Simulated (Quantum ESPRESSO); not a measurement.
# Mg (Magnesium): heat capacity C_V against temperature, fitted and tested on a withheld row

System: Mg (Magnesium), 2 Mg in the cell, space group P6_3/mmc. Cell as run: a = 3.151, b = 3.151, c = 5.041 Å, angles 90.0, 90.0, 120.0°, 2 atoms. From the study “Mg (Magnesium): phonons by linear response”.

Method: DFT LDA, scalar-relativistic, plane waves, PseudoDojo norm-conserving pseudopotentials (Quantum ESPRESSO 7.5). Settings shared by all rows: cutoff 84 Ry, 15×15×8 k-mesh, Marzari-Vanderbilt occupations, smearing width 0.02 Ry, 3×3×2 q-mesh, acoustic sum rule “crystal”, DOS mesh 16×16×9. These are harmonic frequencies at zero temperature: anharmonic shifts and linewidths and thermal expansion are left out.

Harmonic thermodynamic functions per atom, summed over the density of states scaled to three modes an atom; melting is ignored.

Results; the value marked ? is withheld:

```
temperature (K)  heat capacity C_V (J/mol-atom/K)
              0                              0.00
             50                              5.35
            100                             15.15
            200                             21.76
            300                             23.45
            400                             24.09
            500                                 ?
            600                             24.56
            700                             24.66
            800                             24.72
            900                             24.77
           1000                             24.80
```

Q: What heat capacity C_V should the row at temperature = 500 K hold? Fit a suitable law to the other rows.

**Law.** At high temperature the harmonic heat capacity approaches 3R as C_V = 3R (1 − Θ²/20T² + b/T⁴), a parabola in 1/T², with Θ the second-moment Debye temperature. Only rows above 0.85 × 3R are used. In symbols, C_V = c0 + c1 w + c2 w², w = 10⁴/T², with heat capacity C_V in J/mol-atom/K.

**Fit.** Least squares on 8 rows gives c0 = 24.9405, c1 = -13.9367 and c2 = 4.8549.

```
temperature (K)         w  computed     fit  computed − fit
            200      0.25     21.76  21.760           0.000
            300   0.11111     23.45  23.452          -0.002
            400    0.0625     24.09  24.088           0.002
            600  0.027778     24.56  24.557           0.003
            700  0.020408     24.66  24.658           0.002
            800  0.015625     24.72  24.724          -0.004
            900  0.012346     24.77  24.769           0.001
           1000      0.01     24.80  24.802          -0.002
```

The intercept, 24.94, stands against 3R = 24.94 J/(mol K). From the linear term, Θ = √(−20 × 10⁴ c1 / c0) = 334 K.

**Prediction.** At temperature = 500 K, w = 0.04, so the law predicts 24.391 J/mol-atom/K. The computed value is 24.39 J/mol-atom/K, within one unit of its last digit of the prediction. The row lies between fitted rows, so this is an interpolation. The miss is of the size of the rounding of the printed values.

Wall times in the study that this comes from, which may hold more runs than are used here (LDA, Mg, 2 atoms, k-mesh 15×15×8, cutoff 84 Ry, q-mesh 3×3×2), on shared hosts:

| program | run | hardware | wall time |
| --- | --- | --- | --- |
| Quantum ESPRESSO's ph.x | phonons by linear response | 8 MPI ranks of Arm Neoverse V2 | 43 min |
| Quantum ESPRESSO's matdyn.x | phonon density of states, Eliashberg function | 1 thread of Arm Neoverse V2 | 24 s |

Each time is that of one step. Some steps read the files of earlier runs, which need not all be listed here.

[Host names and launcher messages were left out of these logs when they were recorded.]

[Logs are printed without paths, hosts, clocks, repeated set-up lines and the standing remarks that a program may print on its own settings, such as how far it seeks lower states.]

[Hosts, paths, dates, database ids (printed as entryN), source tags and the programs' standing remarks are cut or masked in the printed files.]
